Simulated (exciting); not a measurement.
Two BSE runs for the Zn K edge of ZnGa2S4, space group P-42m. Run A: exciting, all-electron LAPW+lo, LDA, exchange and screened direct term (singlet BSE), 3×3×2 shifted k points, 48 conduction bands, |G+q| up to 3 bohr⁻¹, full RPA screening with nempty = 85, Lorentzian half width 0.83 eV. Run B differs in one setting: k mesh, kernel cutoff, basis, band set, screening or width.

Energy from the Kohn–Sham onset, core level to the lowest empty state found on the meshes used; one zero for both, scaled to A's maximum:

```
E (eV)     A     B
  -7.0  0.02  0.05
  -6.5  0.02  0.06
  -6.0  0.02  0.06
  -5.5  0.02  0.07
  -5.0  0.03  0.08
  -4.5  0.03  0.09
  -4.0  0.04  0.10
  -3.5  0.04  0.11
  -3.0  0.05  0.12
  -2.5  0.06  0.14
  -2.0  0.07  0.16
  -1.5  0.09  0.19
  -1.0  0.12  0.22
  -0.5  0.17  0.26
   0.0  0.26  0.31
   0.5  0.39  0.36
   1.0  0.49  0.41
   1.5  0.56  0.46
   2.0  0.61  0.50
   2.5  0.68  0.54
   3.0  0.82  0.58
   3.5  0.96  0.61
   4.0  1.00  0.62
   4.5  0.90  0.61
   5.0  0.74  0.60
   5.5  0.63  0.58
   6.0  0.57  0.56
   6.5  0.55  0.54
   7.0  0.56  0.53
   7.5  0.54  0.52
   8.0  0.51  0.51
   8.5  0.52  0.50
   9.0  0.55  0.50
   9.5  0.55  0.50
  10.0  0.54  0.50
  10.5  0.53  0.49
  11.0  0.54  0.49
  11.5  0.56  0.49
  12.0  0.56  0.49
  12.5  0.57  0.48
  13.0  0.57  0.47
  13.5  0.54  0.46
  14.0  0.51  0.45
  14.5  0.47  0.44
  15.0  0.45  0.42
  15.5  0.45  0.41
  16.0  0.44  0.40
  16.5  0.44  0.39
  17.0  0.46  0.38
```

Which is the likeliest?

The half width (eV) from 0.83 to 2.49. The spectrum differs from run A by 22 % r.m.s. The highest maximum lies at 4.1 eV (0.62), against 3.9 eV (1.00). Only the width of each line changes; the area stays. A table step wider than the lines misses their tops. Other settings could leave a like mark; this is the change that was made.

Wall times in the study that this comes from, which may hold more runs than are used here (exciting, LDA, LAPW, ZnGa2S4, 7 atoms), on shared hosts:

| run | k-mesh | empty bands | hardware | runs | wall time |
| --- | --- | --- | --- | --- | --- |
| SCF | 3×3×3 | – | 2 MPI ranks of Arm Neoverse V1 | 2 | 81 s each |
| core-level BSE | 3×3×2 | 48 | 2 MPI ranks of Arm Neoverse V1 | 1 | 26 min |
| core-level BSE, from stored matrix elements | 3×3×2 | 48 | 2 threads of Arm Neoverse V1 | 1 | 9 s |

Each time is that of one step. Some steps read the files of earlier runs, which need not all be listed here.

[Banner, clock and machine lines of the logs are left out without a mark of their own.]

[Logs are printed without paths, hosts, clocks, repeated set-up lines and the standing remarks that a program may print on its own settings, such as how far it seeks lower states.]

[Hosts, paths, dates, database ids (printed as entryN), source tags and the programs' standing remarks are cut or masked in the printed files.]
